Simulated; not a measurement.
# Charge state 0 of V_Ga in GaN (P6_3mc)

How does the lattice of GaN (P6_3mc) respond to V_Ga at charge 0, and which states lie at the filling edge? The model is a cell of 72 host atoms with 1 Ga taken out.

Main program and level: unnamed code; plane-wave PAW DFT, r2SCAN and PBEsol; relaxation and single points of a defect supercell.

### Step 1. Set-up

The cell holds 71 atoms: 35 Ga and 36 N. Its edges and angles: a = 9.550 Å, b = 9.550 Å, c = 10.368 Å, α = 90.0°, β = 90.0°, γ = 120.0°. It derives from GaN (space group P6_3mc). Nearest the centre at fractional (0.444, 0.556, 0.500): N11 at 1.95 Å, N42 at 1.95 Å, N34 at 1.95 Å, N39 at 1.95 Å, Ga44 at 3.18 Å, Ga13 at 3.18 Å, Ga36 at 3.18 Å, Ga9 at 3.18 Å.

As a file:

```xyz
71
Lattice="9.5498 0.0000 0.0000 -4.7749 8.2704 0.0000 0.0000 0.0000 10.3677" Properties=species:S:1:pos:R:3 pbc="T T T"
Ga    1.5916    0.9189    2.5873
Ga    0.0000    1.8379    5.1792
N     1.5916    0.9189    4.5405
N     0.0000    1.8379    1.9486
Ga    1.5916    0.9189    7.7711
Ga    0.0000    1.8379   10.3630
N     1.5916    0.9189    9.7243
N     0.0000    1.8379    7.1324
Ga    0.0000    3.6757    2.5873
Ga   -1.5916    4.5947    5.1792
N     0.0000    3.6757    4.5405
N    -1.5916    4.5947    1.9486
Ga    0.0000    3.6757    7.7711
Ga   -1.5916    4.5947   10.3630
N     0.0000    3.6757    9.7243
N    -1.5916    4.5947    7.1324
Ga   -1.5916    6.4325    2.5873
Ga   -3.1833    7.3515    5.1792
N    -1.5916    6.4325    4.5405
N    -3.1833    7.3515    1.9486
Ga   -1.5916    6.4325    7.7711
Ga   -3.1833    7.3515   10.3630
N    -1.5916    6.4325    9.7243
N    -3.1833    7.3515    7.1324
Ga    4.7749    0.9189    2.5873
Ga    3.1833    1.8379    5.1792
N     4.7749    0.9189    4.5405
N     3.1833    1.8379    1.9486
Ga    4.7749    0.9189    7.7711
Ga    3.1833    1.8379   10.3630
N     4.7749    0.9189    9.7243
N     3.1833    1.8379    7.1324
Ga    3.1833    3.6757    2.5873
N     3.1833    3.6757    4.5405
N     1.5916    4.5947    1.9486
Ga    3.1833    3.6757    7.7711
Ga    1.5916    4.5947   10.3630
N     3.1833    3.6757    9.7243
N     1.5916    4.5947    7.1324
Ga    1.5916    6.4325    2.5873
Ga    0.0000    7.3515    5.1792
N     1.5916    6.4325    4.5405
N     0.0000    7.3515    1.9486
Ga    1.5916    6.4325    7.7711
Ga    0.0000    7.3515   10.3630
N     1.5916    6.4325    9.7243
N     0.0000    7.3515    7.1324
Ga    7.9582    0.9189    2.5873
Ga    6.3665    1.8379    5.1792
N     7.9582    0.9189    4.5405
N     6.3665    1.8379    1.9486
Ga    7.9582    0.9189    7.7711
Ga    6.3665    1.8379   10.3630
N     7.9582    0.9189    9.7243
N     6.3665    1.8379    7.1324
Ga    6.3665    3.6757    2.5873
Ga    4.7749    4.5947    5.1792
N     6.3665    3.6757    4.5405
N     4.7749    4.5947    1.9486
Ga    6.3665    3.6757    7.7711
Ga    4.7749    4.5947   10.3630
N     6.3665    3.6757    9.7243
N     4.7749    4.5947    7.1324
Ga    4.7749    6.4325    2.5873
Ga    3.1833    7.3515    5.1792
N     4.7749    6.4325    4.5405
N     3.1833    7.3515    1.9486
Ga    4.7749    6.4325    7.7711
Ga    3.1833    7.3515   10.3630
N     4.7749    6.4325    9.7243
N     3.1833    7.3515    7.1324
```

Known beforehand: the electronic dielectric constant, (5.83, 5.83, 6.02), and the static one, (10.10, 10.10, 11.19), computed on the host (DFPT, PBEsol, on the r2SCAN cell), and a cell off the functional's own equilibrium shifts the ionic part.

The cell's shortest repeat is 9.5 Å.

Spin is on, and the cell's moment is fixed at 3 μB.

### Step 2. Relaxation, r2SCAN

Each atom starts 0.05 Å or so off its site in a random direction: a symmetric start keeps its symmetry, and would miss off-centre moves and Jahn–Teller distortions. Forces are taken at one point at (¼, ¼, ¼). The moment is locked at 3 μB to get this spin state; other moments, where tried, are runs of their own.

q0_M3.relax/input.yaml reads:

```yaml
crystal:
  lattice:
    - [3.18327254, 0.0, 0.0]
    - [-1.59163627, 2.75679489, 0.0]
    - [0.0, 0.0, 5.18383161]
  atoms:
    - { symbol: Ga, position: [0.66666667, 0.33333333, 0.49910624] }
    - { symbol: Ga, position: [0.33333333, 0.66666667, 0.99910624] }
    - { symbol: "N", position: [0.66666667, 0.33333333, 0.87589376] }
    - { symbol: "N", position: [0.33333333, 0.66666667, 0.37589376] }
  supercell: [3, 3, 2]
  defects: [{ vacancy: 33 }]
basis:
  ecutwfc: 500
  xc_grid: 2
hamiltonian:
  xc: r2scan
  pseudopotentials: { kind: paw, paw: { folder: soft_1 } }
kpoints:
  mp_grid: { grid: [1, 1, 1], shift: [0.25, 0.25, 0.25] }
magnetization:
  spin_polarized: true
  initial_magnetization: 3
  spin_locking: { lock_magnetization: hard }
scf:
  occupations: { method: fixed }
  max_iter: 100
output:
  forces: true
  charged_corrections: { epsilon: [5.83, 5.83, 6.02], static_epsilon: [10.1, 10.1, 11.19] }
relax:
  f_tol: 0.02
  max_steps: 80
  random_displacement: { amplitude: 0.05, seed: 3555 }
checkpoint:
  write: "../q0_M3.relax.run"
  compress: false
  write_wavefunctions: true
  write_every: 100000
```

Launch:

```
dft run input.yaml --threads 8 --pin off --max-ram 15073MiB --backend cpu --events-out ev --progress --plain --runs-dir out
```

Numbers of over 12 decimals in the logs are rounded to 6 here.

What it wrote:

```text
[... repeated set-up lines and file paths are left out, and long positions are rounded to six places ...]
Warning: This run holds its total moment fixed (magnetization.spin_locking.lock_magnetization: hard) and mixes its density by anderson or broyden (scf.mixing.algorithm, typed or taken by auto). [...]
Engine: dft, aarch64-unknown-linux-gnu
Pseudopotentials: kind: paw
Pseudopotential: Ga, paw, valence charge 13, recommended cutoff 500 eV (meta_gga), soft_1/Ga.paw
Pseudopotential: N, paw, valence charge 5, recommended cutoff 500 eV (meta_gga), soft_1/N.paw
Functional definition: r2SCAN
  parameter k0 = 0.174
  parameter k1 = 0.065
  parameter a1 = 4.9479
  exchange = r2scan_x(k0 = k0, k1 = k1, a1 = a1)
  correlation = r2scan_c
Crystal: 71 atoms, lattice volume = 818.845 Å³
Basis set: ecut = 500 eV, 20899 PW (Γ), exchange–correlation on 144×144×160 points (8 copies of the dense FFT grid, shifted against one another)
Bands: 390, of which v1, the nominal top of the filled ones, is band 318 counted from 1 (317 counted from 0)
Symmetry: 1 space group operations
k-points: 1
Non-local potential: Ga, projectors of the file, l = 0: 2, l = 1: 2, l = 2: 3, l = 3: 1
Non-local potential: N, projectors of the file, l = 0: 2, l = 1: 2, l = 2: 1
PAW form: soft (Blöchl's): semilocal exchange-correlation on the pseudo side does not see the compensation charge
PAW frozen core: Ga, regenerated for the run's functional (the file was generated under x = pbe(κ = 0.804, μ = 0.219515), c = pbe(β = 0.066725))
PAW frozen core: N, regenerated for the run's functional (the file was generated under x = pbe(κ = 0.804, μ = 0.219515), c = pbe(β = 0.066725))
PAW one-centre angular grid: Ga, 590 points (default); XC on 160 Gauss nodes
PAW one-centre angular grid: N, 302 points (default); XC on 160 Gauss nodes
Initial density: superposition of atomic densities (chi_scale 0.1, normalization cell, long waves kept (reshape's long-wave potential 0.26 eV rms))
Starting moments: Σ|m| = 3 μB on 71 of 71 sites
Initial wavefunctions: pseudopotential atomic-orbital guess
Functional: x = r2scan, c = r2scan; τ floored in thin density (d = 2e-4 eV/Å³)
SCF iter   1: F=—  HF=-146566.546193 eV  |F-HF|=—  |Δ(HF+E_count)|=         —  Δρ=6.20e-2 (↑5.53e-2 ↓6.20e-2)  dr2=8.59e1  dr2_τ=2.50e0  dr2_m=1.40e0  M=3.000 μB ∫|m|=3.194 μB  β_m=1.20  ethr=3.10e-3  ⟨swp⟩=4.0  Hψ=2052  notcnv=0  defer=134
preconditioner: auto → Resta (q_TF=auto, 2.615 Å⁻¹)  ε∞=4.4  [insulator: Δε(μ)=0.735 eV  Ē_g=17.696 eV  n_scr=236 (ndim 8)  ℏωp=32.7 eV  f_vac=0.001  ε∞_Penn≈4.4]
spin=Collinear: Resta preconditioning applied to the charge; magnetization (m = ρ↑ − ρ↓) channel mixes plain (no charge-response kernel on spin).
SCF iter   2: F=—  HF=-146553.780322 eV  |F-HF|=—  |Δ(HF+E_count)|=    1.28e1  Δρ=3.71e-2 (↑3.71e-2 ↓3.61e-2)  dr2=3.13e1  dr2_τ=1.26e-1  dr2_m=1.78e-2  M=3.000 μB ∫|m|=3.519 μB  β_m=1.20  ethr=3.10e-3  ⟨swp⟩=2.5  Hψ=1488  notcnv=0  defer=138  κ⁻¹=1.0e0(r=1)
SCF iter   3: F=—  HF=-146551.483455 eV  |F-HF|=—  |Δ(HF+E_count)|=    2.30e0  Δρ=1.77e-2 (↑1.66e-2 ↓1.77e-2)  dr2=5.38e0  dr2_τ=3.22e-2  dr2_m=2.04e-2  M=3.000 μB ∫|m|=3.539 μB  β_m=1.20  ethr=3.10e-3  ⟨swp⟩=2.0  Hψ=1160  notcnv=0  defer=139  κ⁻¹=9.1e-2(r=2)
SCF iter   4: F=—  HF=-146551.501746 eV  |F-HF|=—  |Δ(HF+E_count)|=   1.83e-2  Δρ=9.56e-3 (↑9.56e-3 ↓9.23e-3)  dr2=1.65e0  dr2_τ=1.53e-2  dr2_m=4.65e-3  M=3.000 μB ∫|m|=3.472 μB  β_m=1.20  ethr=8.47e-4  ⟨swp⟩=2.0  Hψ=757  notcnv=0  defer=140  κ⁻¹=1.3e-2(r=3)
SCF iter   5: F=—  HF=-146551.406589 eV  |F-HF|=—  |Δ(HF+E_count)|=   9.52e-2  Δρ=2.61e-3 (↑2.61e-3 ↓2.37e-3)  dr2=1.30e-1  dr2_τ=1.55e-3  dr2_m=5.50e-3  M=3.000 μB ∫|m|=3.438 μB  β_m=1.20  ethr=2.60e-4  ⟨swp⟩=2.0  Hψ=1221  notcnv=0  defer=140  κ⁻¹=2.0e-3(r=4)
SCF iter   6: F=—  HF=-146551.447836 eV  |F-HF|=—  |Δ(HF+E_count)|=   4.12e-2  Δρ=2.00e-3 (↑1.79e-3 ↓2.00e-3)  dr2=6.08e-2  dr2_τ=4.65e-4  dr2_m=6.17e-4  M=3.000 μB ∫|m|=3.458 μB  β_m=1.20  ethr=2.05e-5  ⟨swp⟩=2.0  Hψ=1220  notcnv=0  defer=141  κ⁻¹=5.3e-4(r=5)
SCF iter   7: F=—  HF=-146551.477591 eV  |F-HF|=—  |Δ(HF+E_count)|=   2.98e-2  Δρ=1.13e-3 (↑1.13e-3 ↓1.06e-3)  dr2=1.94e-2  dr2_τ=1.53e-4  dr2_m=1.95e-4  M=3.000 μB ∫|m|=3.469 μB  β_m=1.20  ethr=9.57e-6  ⟨swp⟩=2.5  Hψ=1226  notcnv=0  defer=141  κ⁻¹=1.8e-4(r=6)
SCF iter   8: F=—  HF=-146551.486710 eV  |F-HF|=—  |Δ(HF+E_count)|=   9.12e-3  Δρ=6.03e-4 (↑5.21e-4 ↓6.03e-4)  dr2=5.89e-3  dr2_τ=5.42e-5  dr2_m=1.76e-4  M=3.000 μB ∫|m|=3.464 μB  β_m=1.20  ethr=3.06e-6  ⟨swp⟩=2.0  Hψ=1223  notcnv=0  defer=141  κ⁻¹=3.6e-5(r=7)
SCF iter   9: F=—  HF=-146551.488098 eV  |F-HF|=—  |Δ(HF+E_count)|=   1.39e-3  Δρ=2.82e-4 (↑2.46e-4 ↓2.82e-4)  dr2=1.54e-3  dr2_τ=9.21e-6  dr2_m=5.43e-5  M=3.000 μB ∫|m|=3.467 μB  β_m=1.20  ethr=9.28e-7  ⟨swp⟩=2.0  Hψ=1358  notcnv=0  defer=141  κ⁻¹=1.5e-5(r=8)
SCF iter  10: F=—  HF=-146551.488127 eV  |F-HF|=—  |Δ(HF+E_count)|=   2.85e-5  Δρ=1.07e-4 (↑1.07e-4 ↓1.01e-4)  dr2=2.58e-4  dr2_τ=3.86e-6  dr2_m=8.10e-6  M=3.000 μB ∫|m|=3.464 μB  β_m=1.20  ethr=2.42e-7  ⟨swp⟩=2.0  Hψ=1222  notcnv=0  defer=141  κ⁻¹=1.9e-5(r=8)
SCF iter  11: F=—  HF=-146551.488221 eV  |F-HF|=—  |Δ(HF+E_count)|=   9.41e-5  Δρ=7.17e-5 (↑5.72e-5 ↓7.17e-5)  dr2=6.60e-5  dr2_τ=1.29e-6  dr2_m=4.79e-6  M=3.000 μB ∫|m|=3.463 μB  β_m=1.20  ethr=4.06e-8  ⟨swp⟩=2.0  Hψ=1220  notcnv=0  defer=141  κ⁻¹=2.6e-5(r=8)
SCF iter  12: F=—  HF=-146551.488279 eV  |F-HF|=—  |Δ(HF+E_count)|=   5.75e-5  Δρ=5.08e-5 (↑4.39e-5 ↓5.08e-5)  dr2=3.66e-5  dr2_τ=4.45e-7  dr2_m=1.15e-6  M=3.000 μB ∫|m|=3.463 μB  β_m=1.20  ethr=1.04e-8  ⟨swp⟩=2.0  Hψ=1220  notcnv=0  defer=141  κ⁻¹=5.9e-6(r=8)
SCF iter  13: F=—  HF=-146551.488340 eV  |F-HF|=—  |Δ(HF+E_count)|=   6.16e-5  Δρ=2.71e-5 (↑2.69e-5 ↓2.71e-5)  dr2=1.12e-5  dr2_τ=1.54e-7  dr2_m=3.00e-7  M=3.000 μB ∫|m|=3.463 μB  β_m=1.20  ethr=5.76e-9  ⟨swp⟩=2.0  Hψ=1246  notcnv=0  defer=141  κ⁻¹=4.7e-5(r=8)
SCF iter  14: F=-146551.488365 eV  HF=-146551.488361 eV  |F-HF|=4.29e-6  |Δ(HF+E_count)|=   2.08e-5  Δρ=1.78e-5 (↑1.54e-5 ↓1.78e-5)  dr2=4.86e-6  dr2_τ=5.12e-8  dr2_m=1.52e-7  M=3.000 μB ∫|m|=3.463 μB  ethr=1.57e-9  ⟨swp⟩=3.5  Hψ=2059  notcnv=0
SCF 1 converged in 14 iterations: F = -146551.488365 eV  dr2 = 4.86e-6
  greatest PAW one-centre occupation: 0.995 electrons in one spin orbital (limit 2), on the Ga atom at site 56 (counted from 0), in its partial waves of l = 2
relax step   1: F+E_penalty+E_count = -146551.48836520 eV  Δ(F+E_penalty+E_count) = +0.000e0 eV  max|allowed force component| = 1.965e0 eV/Å  Δτ_max = 0.0000 Å  (14 SCF iters, dr2 threshold 1.00e-5 eV, accepted)
[...]
SCF iter   2: F=—  HF=-146553.752434 eV  |F-HF|=—  |Δ(HF+E_count)|=   5.09e-4  Δρ=1.83e-4 (↑1.06e-4 ↓1.83e-4)  dr2=8.91e-4  dr2_τ=2.52e-6  dr2_m=2.34e-5  M=3.000 μB ∫|m|=3.498 μB  β_m=1.20  ethr=1.29e-7  ⟨swp⟩=2.0  Hψ=1486  notcnv=0  defer=136  κ⁻¹=1.0e0(r=1)
SCF iter   3: F=—  HF=-146553.752373 eV  |F-HF|=—  |Δ(HF+E_count)|=   6.10e-5  Δρ=1.05e-4 (↑9.17e-5 ↓1.05e-4)  dr2=4.11e-4  dr2_τ=1.14e-6  dr2_m=1.84e-6  M=3.000 μB ∫|m|=3.498 μB  β_m=1.20  ethr=1.29e-7  ⟨swp⟩=2.0  Hψ=1213  notcnv=0  defer=135  κ⁻¹=4.4e-1(r=2)
SCF iter   4: F=—  HF=-146553.752351 eV  |F-HF|=—  |Δ(HF+E_count)|=   2.23e-5  Δρ=8.22e-5 (↑4.51e-5 ↓8.22e-5)  dr2=7.84e-5  dr2_τ=1.96e-6  dr2_m=1.14e-5  M=3.000 μB ∫|m|=3.498 μB  β_m=1.20  ethr=6.47e-8  ⟨swp⟩=2.0  Hψ=1213  notcnv=0  defer=135  κ⁻¹=1.4e-2(r=3)
SCF iter   5: F=—  HF=-146553.752870 eV  |F-HF|=—  |Δ(HF+E_count)|=   5.19e-4  Δρ=3.11e-5 (↑2.90e-5 ↓3.11e-5)  dr2=1.26e-5  dr2_τ=7.18e-8  dr2_m=1.23e-7  M=3.000 μB ∫|m|=3.498 μB  β_m=1.20  ethr=1.23e-8  ⟨swp⟩=2.0  Hψ=1248  notcnv=0  defer=135  κ⁻¹=3.3e-3(r=4)
SCF iter   6: F=—  HF=-146553.752872 eV  |F-HF|=—  |Δ(HF+E_count)|=   2.06e-6  Δρ=1.34e-5 (↑1.34e-5 ↓1.30e-5)  dr2=3.11e-6  dr2_τ=3.33e-8  dr2_m=1.20e-7  M=3.000 μB ∫|m|=3.498 μB  β_m=1.20  ethr=1.98e-9  ⟨swp⟩=2.0  Hψ=1241  notcnv=0  defer=135  κ⁻¹=1.6e-3(r=5)
SCF iter   7: F=—  HF=-146553.752873 eV  |F-HF|=—  |Δ(HF+E_count)|=   1.22e-6  Δρ=5.48e-6 (↑5.48e-6 ↓4.82e-6)  dr2=6.84e-7  dr2_τ=6.70e-9  dr2_m=8.52e-9  M=3.000 μB ∫|m|=3.498 μB  β_m=1.20  ethr=4.90e-10  ⟨swp⟩=2.0  Hψ=1213  notcnv=0  defer=135  κ⁻¹=3.4e-4(r=6)
SCF iter   8: F=—  HF=-146553.752874 eV  |F-HF|=—  |Δ(HF+E_count)|=   3.50e-7  Δρ=3.56e-6 (↑3.22e-6 ↓3.56e-6)  dr2=3.11e-7  dr2_τ=1.98e-9  dr2_m=2.91e-9  M=3.000 μB ∫|m|=3.498 μB  β_m=1.20  ethr=1.08e-10  ⟨swp⟩=2.0  Hψ=1213  notcnv=0  defer=135  κ⁻¹=5.7e-5(r=7)
SCF iter   9: F=—  HF=-146553.752874 eV  |F-HF|=—  |Δ(HF+E_count)|=   1.02e-7  Δρ=2.01e-6 (↑1.60e-6 ↓2.01e-6)  dr2=1.04e-7  dr2_τ=1.55e-9  dr2_m=5.87e-9  M=3.000 μB ∫|m|=3.498 μB  β_m=1.20  ethr=4.90e-11  ⟨swp⟩=2.0  Hψ=1248  notcnv=0  defer=135  κ⁻¹=2.9e-5(r=8)
SCF iter  10: F=-146553.752874 eV  HF=-146553.752874 eV  |F-HF|=2.33e-9  |Δ(HF+E_count)|=   2.83e-8  Δρ=1.17e-6 (↑7.42e-7 ↓1.17e-6)  dr2=2.36e-8  dr2_τ=3.80e-10  dr2_m=1.73e-9  M=3.000 μB ∫|m|=3.498 μB  ethr=1.57e-11  ⟨swp⟩=3.0  Hψ=1991  notcnv=0
SCF 6 converged in 10 iterations: F = -146553.752874 eV  dr2 = 2.36e-8
relax step   6: F+E_penalty+E_count = -146553.75287380 eV  Δ(F+E_penalty+E_count) = -2.726e-4 eV  max|allowed force component| = 1.790e-2 eV/Å  Δτ_max = 0.0033 Å  (10 SCF iters, accepted)
NSCF: frozen V_eff on 1 k-points
the band table was solved once a step of the walk had ended and its energy, with any forces and stress, was formed, with the checks that follow a solve (3003 applications of the Hamiltonian). They found nothing against the state; [...]
iter 1 solved again at ethr=3.70e-12 eV; its pass at ethr=3.10e-3 eV (dr2=2.35e-8 eV) is discarded
SCF iter   1: F=—  HF=-146553.752874 eV  |F-HF|=—  |Δ(HF+E_count)|=         —  Δρ=1.17e-6 (↑7.42e-7 ↓1.17e-6)  dr2=2.36e-8  dr2_τ=3.80e-10  dr2_m=1.73e-9  M=3.000 μB ∫|m|=3.498 μB  β_m=1.20  ethr=3.70e-12  ⟨swp⟩=2.0  Hψ=2577  notcnv=0
SCF iter   2: F=-146553.752874 eV  HF=-146553.752874 eV  |F-HF|=4.37e-10  |Δ(HF+E_count)|=   6.69e-9  Δρ=7.52e-7 (↑4.97e-7 ↓7.52e-7)  dr2=1.58e-8  dr2_τ=8.43e-11  dr2_m=3.24e-10  M=3.000 μB ∫|m|=3.498 μB  ethr=3.70e-12  ⟨swp⟩=3.0  Hψ=1706  notcnv=0
SCF 7 converged in 2 iterations: F = -146553.752874 eV  dr2 = 1.58e-8
NSCF: frozen V_eff on 1 k-points
the band table was solved once a step of the walk had ended and its energy, with any forces and stress, was formed, with the checks that follow a solve (2237 applications of the Hamiltonian). They found nothing against the state; [...]
SCF converged after 2 iterations
Stability not checked: this state was not tested for a lower state beside it, because the mixer in use, unlike msr1, does not test its closes by its own steps (another_mixer; see scf.mixing.algorithm and scf.lower_state_search)
Magnetization: 3.0000 μB (319.0000 up, 316.0000 down)
Absolute magnetization: 3.5027 μB (∫|ρ↑−ρ↓|, with the PAW one-centre terms)
Spin contamination: 0.0336 ħ² per cell (⟨S²⟩ above its minimum at these occupations)
Per-site moments (μB) at R_I (Å): [(5.089275309367865e-5, 0.801131), (0.0013293, 0.790919), (0.00049021, 0.796827), [... 68 left out ...]
Free energy (F): -146553.752874 eV
Harris-Foulkes:  -146553.752874 eV  (|F-HF|=4.37e-10)
Internal energy: -146553.752874 eV  (E = F + TS)
E sigma→0 (E₀):  -146553.752874 eV
Fermi energy:    9.158753 (↑ 8.809059, ↓ 9.158753) eV
--- Per-component energies (eV) ---
  E_band       = -725.595758
  E_kinetic    = 8536.514559
  E_local      = -51725.913285  (includes V_loc(G=0)·N_el)
  E_nonlocal   = -1817.823705
  E_hartree    = 32416.821518
  E_xc         = -4110.546460
  E_vxc        = -4979.272044  (∫ρ·V_xc dr)
  E_paw        = -75079.009133  (= ΣΔE_a)
  E_vpaw       = -15844.784394  (= ΣTr[D̂ρ^β])
  E_aug_tail   = 0.000819  (compensation charges beyond the density's cutoff)
  E_vtau       = 272.040164  (kinetic-family band-sum trace: ∫τ·v_τ [+ j·A + Jᵃ·Aᵃ] dr)
  E_ewald      = -54749.875568
  E_core_change = -23.921620  (= ΣΔE_core)
  E_smearing   = -0.000000  (= −TS)
  E_closure    = 0.000000  (closes the sum)
  Σ components = -146553.752874   (vs F -146553.752874, Δ=0.00e0)
--- Forces (eV/Å), atoms counted from 1 ---
  atom   1  Ga    -0.00043197     0.00114725     0.00126497
  atom   2  Ga     0.00277949     0.00116916    -0.00166288
  [... 6 atoms left out ...]
  atom   9  Ga    -0.00081088     0.00014193     0.00181909
  [... 1 atom left out ...]
  atom  11  N     -0.00230170    -0.00194594     0.00083294
  [... 1 atom left out ...]
  atom  13  Ga    -0.01152480    -0.00490234    -0.00023200
  [... 19 atoms left out ...]
  atom  33  Ga     0.00291072    -0.00219780     0.01803727
  atom  34  N     -0.00343556     0.00124680     0.00222134
  [... 1 atom left out ...]
  atom  36  Ga     0.00860323    -0.00573154     0.00075958
  [... 2 atoms left out ...]
  atom  39  N     -0.00072037     0.00070242     0.00653437
  atom  40  Ga    -0.00086290     0.00012984     0.00090241
  [... 1 atom left out ...]
  atom  42  N      0.00071393     0.00267047    -0.00053785
  [... 1 atom left out ...]
  atom  44  Ga    -0.00138151     0.01057971     0.00074381
  [... 27 atoms left out ...]
  max |Σ_I F_I| component: 8.51e-3 eV/Å
--- Band table (eV) ---
  k-point 0 ↑: bands = ["-7.4925", "-7.2996", "-7.2638", "-7.2019", [... 382 left out ...] "18.2826", "18.3524", "18.4326", "18.6380"]
  k-point 0 ↓: bands = ["-7.4373", "-7.2434", "-7.2011", "-7.1384", [... 382 left out ...] "18.3653", "18.4302", "18.4881", "18.6716"]
--- Relaxed structure (6 steps of the walk, 6 accepted, 0 SCFs on fresh bases) ---
  F+E_penalty+E_count = -146553.75287380 eV   max|allowed force component| = 1.790e-2 eV/Å
  atoms:
    - { symbol: Ga, position: [0.222885, 0.111329, 0.249442] }
    - { symbol: Ga, position: [0.111198, 0.219730, 0.500796] }
    [... 6 atoms left out ...]
    - { symbol: Ga, position: [0.224325, 0.445291, 0.246962] }
    [... 1 atom left out ...]
    - { symbol: N, position: [0.198445, 0.433399, 0.431333] }
    [... 1 atom left out ...]
    - { symbol: Ga, position: [0.219661, 0.442822, 0.747944] }
    [... 19 atoms left out ...]
    - { symbol: Ga, position: [0.555268, 0.445119, 0.251108] }
    - { symbol: N, position: [0.562448, 0.437859, 0.434585] }
    [... 1 atom left out ...]
    - { symbol: Ga, position: [0.557392, 0.442893, 0.747991] }
    [... 2 atoms left out ...]
    - { symbol: N, position: [0.444783, 0.555286, 0.705846] }
    - { symbol: Ga, position: [0.555187, 0.776233, 0.247132] }
    [... 1 atom left out ...]
    - { symbol: N, position: [0.566689, 0.801481, 0.431367] }
    [... 1 atom left out ...]
    - { symbol: Ga, position: [0.557417, 0.780567, 0.748206] }
    [... 27 atoms left out ...]
```

Run time: 4.4 min. Hardware: 8 threads of Arm Neoverse V2, shared host; peak memory 4.9 GiB.

The steps of the relaxation:

| step | energy less that of the first step (eV) | largest force component (eV/Å) |
| --- | --- | --- |
| 1 | 0.0000 | 1.9651 |
| 2 | -1.7420 | 0.8697 |
| 3 | -2.2541 | 0.1618 |
| 4 | -2.2553 | 0.1285 |
| 5 | -2.2642 | 0.0331 |
| 6 | -2.2645 | 0.0179 |

The atoms that moved most (Å, from the sites as typed, ahead of the random displacement, the mean shift of all atoms taken out):

| atom | dx | dy | dz | length |
| --- | --- | --- | --- | --- |
| N11 | -0.173 | -0.094 | -0.069 | 0.209 |
| N42 | -0.006 | 0.194 | -0.069 | 0.206 |
| N39 | 0.005 | -0.004 | 0.185 | 0.185 |
| N34 | 0.098 | -0.057 | -0.035 | 0.119 |
| Ga10 | -0.014 | 0.030 | 0.021 | 0.039 |
| Ga41 | -0.030 | -0.004 | 0.020 | 0.037 |
| Ga36 | 0.026 | -0.015 | -0.017 | 0.034 |
| Ga9 | 0.017 | 0.005 | -0.027 | 0.033 |

The largest force component ends at 0.0179 eV/Å, within the tolerance of 0.02 eV/Å. The energy fell by 2.26 eV, counted from the randomly displaced start.

The atoms nearest to the centre after the run:

| atom | distance (Å) |
| --- | --- |
| N34 | 2.062 |
| N39 | 2.139 |
| N42 | 2.153 |
| N11 | 2.154 |
| Ga26 | 3.158 |
| Ga57 | 3.158 |
| Ga33 | 3.160 |
| Ga13 | 3.176 |
| Ga44 | 3.179 |
| Ga36 | 3.181 |
| Ga9 | 3.189 |
| Ga40 | 3.191 |
| Ga65 | 3.194 |
| Ga2 | 3.195 |
| Ga41 | 3.198 |
| Ga10 | 3.199 |

[end of part 1 of 2]

[Logs are printed without paths, hosts, clocks, repeated set-up lines and the standing remarks that a program may print on its own settings, such as how far it seeks lower states.]

[Hosts, paths, dates, database ids (printed as entryN), source tags and the programs' standing remarks are cut or masked in the printed files.]

[A defect's name tells the site on which it was built; relaxed atoms can leave that site.]

[For some hosts the program warned that the k-mesh of the response run may be too coarse for force constants and the static dielectric constant; such warnings are not shown here.]
